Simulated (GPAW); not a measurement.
# A GW chain in GPAW: KCl (Pm-3m), part 2 of 2

How does a plane-wave GW calculation on KCl (Pm-3m) run from the first input to the gap?

GPAW 26.7.0; LDA and many-body steps on it, plane waves. Known limits of the many-body steps: not at the basis limit; coarse k mesh.

So far. Step 3 (Bands along the symmetry lines): The gap is 4.368 eV, as in the run before at this level. Step 4 (Empty states on the mesh, 4×4×4 mesh, 138 bands): On this mesh the gap is 4.368 eV.

### 5. Screening and self-energy, 4×4×4 mesh, 128 bands, screening to 100 eV

Now the one-shot GW correction: screening in the RPA, then the self-energy of the levels asked for.

This step: G0W0 on LDA, plane waves, PAW.

Input file run.py:

```python
import json
import numpy as np
from gpaw.mpi import world
from gpaw.response.g0w0 import G0W0

gw = G0W0('full.gpw',
    filename='gw',
    kpts=[0, 7],
    bands=(6, 10),
    ecut=100,
    nbands=128,
    integrate_gamma='WS',
    ppa=True)
gw.calculate()
res = {mode: {k: v for k, v in r.items() if k != 'sigma_eskwn'}
       for mode, r in gw.all_results.items()}

if world.rank == 0:
    with open('result.json', 'w') as f:
        json.dump(res, f, default=lambda x: x.tolist())
```

Run with:

```console
$ mpirun -n 4 gpaw python run.py
```

Numbers of over 12 decimals in the logs are rounded to 6 here.

Output:

```text
Using integrator: PointIntegrator
FrequencyGridDescriptor(from 0.000+0.000j to 0.000+27.211j eV, 2 points)
Nonperiodic BCs:  [False False False]
Using integrator: PointIntegrator
FrequencyGridDescriptor(from 0.000+0.000j to 0.000+27.211j eV, 2 points)
Nonperiodic BCs:  [False False False]
  ___  _ _ _
 |   || | | |
 | | || | | |
 |__ ||_____|
 |___|

BZ k-points: Symmetries present (total): 48

  [... matrices ...]
64 k-points: 4 x 4 x 4 Monkhorst-Pack grid + [1/8,1/8,1/8]
10 k-points in the irreducible part of the Brillouin zone
       k-points in crystal coordinates                weights
   0:     0.00000000    0.00000000    0.00000000          1/64
   1:     0.25000000    0.00000000    0.00000000          6/64
   2:     0.25000000    0.25000000    0.00000000         12/64
   3:     0.25000000    0.25000000    0.25000000          8/64
   4:     0.50000000    0.00000000    0.00000000          3/64
   5:     0.50000000    0.25000000    0.00000000         12/64
   6:     0.50000000    0.25000000    0.25000000         12/64
   7:     0.50000000    0.50000000    0.00000000          3/64
   8:     0.50000000    0.50000000    0.25000000          6/64
   9:     0.50000000    0.50000000    0.50000000          1/64

Distributing spins, k-points and bands (1 x 2 x 4) over 4 processes
Number of blocks: 1

Quasi particle states:
k-points (IBZ indices): [0, 7]
Band range: (6, 10)
  [... matrices ...]
Computational parameters:
Plane wave cut-off: 100 eV
Number of bands: 128
Coulomb cutoff: None
Broadening: 0.1 eV

fxc modes: GW
Kernel: RPA
Using Godby-Needs plasmon-pole approximation:
  Fitting energy: i*E0, E0 = 1.000 Hartree
Summing all q:

Calculating screened Coulomb potential
No Coulomb truncation
FrequencyGridDescriptor(from 0.000+0.000j to 0.000+27.211j eV, 2 points)
Removing empty qpoint cache files...

Calculating chi0 body with:
    Ground state adapter containing:
    Number of spins: 1
    Number of kpoints: 64
    Number of irreducible kpoints: 10
    Number of completely occupied states: 8
    Number of partially occupied states: 8
    Occupied states memory: 0.9765625 M / cpu

    Linear response parametrization:
    q_c: [0.0, 0.0, 0.0]
    Number of frequency points: 2
    Planewave cutoff: 100.0
    Number of bands: 128
    Number of planewaves: 123
    Broadening (eta): 1e-06
    comm.size: 4
    kncomm.size: 4
    blockcomm.size: 1

    Memory estimate of potentially large arrays:
        chi0_wGG: 0.461700 M / cpu
Integrating chi0 body.

Symmetries of q_c:
    Direct symmetries (Uq -> q): 48
    Indirect symmetries (TUq -> q): 0
In total 48 allowed symmetries.

  [... matrices ...]
10 groups of equivalent kpoints. 84.375% reduction.

Integral kind: response function
Integrating chi0 head and wings.

Symmetries of q_c:
    Direct symmetries (Uq -> q): 48
    Indirect symmetries (TUq -> q): 0
In total 48 allowed symmetries.

  [... matrices ...]
10 groups of equivalent kpoints. 84.375% reduction.

Integral kind: response function wings

Calculating chi0 body with:
    Ground state adapter containing:
    Number of spins: 1
    Number of kpoints: 64
    Number of irreducible kpoints: 10
    Number of completely occupied states: 8
    Number of partially occupied states: 8
    Occupied states memory: 0.9765625 M / cpu

    Linear response parametrization:
[... the further q-points ...]

Results:
f:      Occupation numbers
eps:     KS-eigenvalues [eV]
vxc:     KS vxc [eV]
exx:     Exact exchange [eV]
sigma:   Self-energies [eV]
dsigma:  Self-energy derivatives
Z:       Renormalization factors
qp:      QP-energies [eV]

k-point 0 (0): (0.000, 0.000, 0.000)                GW
band       f     eps     vxc     exx   sigma  dsigma       Z      qp
                                                                   GW
   6   1.000   0.358 -16.538 -20.711   2.192  -0.238   0.808  -1.243
   7   1.000   0.358 -16.538 -20.711   2.192  -0.238   0.808  -1.243
   8   0.000   4.939  -9.750  -5.182  -3.146  -0.154   0.866   6.170
   9   0.000   6.811  -9.279  -4.074  -3.167  -0.152   0.868   8.579

k-point 1 (7): (0.500, 0.500, 0.000)                GW
band       f     eps     vxc     exx   sigma  dsigma       Z      qp
                                                                   GW
   6   1.000  -0.667 -15.287 -19.790   2.323  -0.237   0.808  -2.428
   7   1.000   0.571 -16.798 -20.921   2.176  -0.238   0.808  -1.002
   8   0.000   6.379  -8.999  -4.063  -3.178  -0.151   0.869   7.907
   9   0.000   7.536 -10.411  -5.004  -3.245  -0.157   0.864   9.405
```

It took 22 s on 4 MPI ranks of Arm Neoverse V1, shared host; peak memory 1 GiB.

This step gave:

```yaml
g0w0_gap_on_the_points_computed: 7.173 eV
least_direct_g0w0_gap_on_the_computed_points: 7.413 eV
z_at_the_valence_top: 0.8079
z_at_the_conduction_bottom: 0.8662
starting_gap_on_the_mesh: 4.368 eV
k_of_the_valence_top: 0.5, 0.5, 0
k_of_the_conduction_bottom: 0, 0, 0
```

The gap on the mesh goes from 4.37 eV to 7.17 eV, a correction of +2.80 eV.

Limits: finite bands, cutoff and mesh; coarse k mesh. v1 is the top filled band, c1 the lowest empty one. Levels before and after the correction, in eV, zero at the valence-band top of each column:

```
           conduction bottom  valence top
Kohn-Sham               4.37         0.00
     G0W0               7.17         0.00
```

```
                    level  energy (eV)
Kohn-Sham         Γ v2-v1       -0.212
Kohn-Sham            Γ c1        4.368
Kohn-Sham            Γ c2        6.240
Kohn-Sham  (0.5 0.5 0) v2       -1.238
Kohn-Sham  (0.5 0.5 0) v1        0.000
Kohn-Sham  (0.5 0.5 0) c1        5.809
Kohn-Sham  (0.5 0.5 0) c2        6.965
     G0W0         Γ v2-v1       -0.240
     G0W0            Γ c1        7.173
     G0W0            Γ c2        9.582
     G0W0  (0.5 0.5 0) v2       -1.426
     G0W0  (0.5 0.5 0) v1        0.000
     G0W0  (0.5 0.5 0) c1        8.909
     G0W0  (0.5 0.5 0) c2       10.408
```

### 6. Where the time went

Times are wall times on 4 MPI ranks of Arm Neoverse V1, shared host, good to a factor of about two.

```
                          step   time  share  memory (GiB)
                  ground state  4.8 s   11 %          0.58
bands along the symmetry lines  6.2 s   15 %          0.62
      empty states on the mesh   10 s   23 %           1.0
     screening and self-energy   22 s   51 %           1.0
```

### 7. Results

```yaml
lda_gap: 4.37 eV, indirect
g0w0_gap_on_the_mesh: 7.17 eV
gw_settings: 4×4×4 mesh, 128 bands, screening to 100 eV, Godby-Needs plasmon pole
known_limits: not at the basis limit; coarse k mesh
```

G0W0 moves the gap on the mesh from 4.37 eV to 7.17 eV (+2.80 eV), with Z of 0.81 and 0.87 at the edges. Only 2 of the mesh's irreducible points were corrected, so a valley elsewhere could overtake. The dearest step here is «screening and self-energy». Bands and cutoff are finite, so the gap is not at the basis limit. The miss can reach some tenths of an eV and take either sign; the mesh is an error of its own. These stock PAW sets were not made for GW. In the G0W0 run levels were corrected at 2 k points alone, so a gap called «on the mesh» is the least over those, and an edge elsewhere would be missed. The 4×4×4 mesh is coarse for this cell, which bears on the long-range parts of exchange and screening.

[Paths, hosts, dates, memory and timing lines, banners, echoed tables and standing remarks are left out of the program output.]

[Logs are printed without paths, hosts, clocks, repeated set-up lines and the standing remarks that a program may print on its own settings, such as how far it seeks lower states.]

[Runs of the session that timed out or met a known fault of the program may be left out.]

[Hosts, paths, dates, database ids (printed as entryN), source tags and the programs' standing remarks are cut or masked in the printed files.]
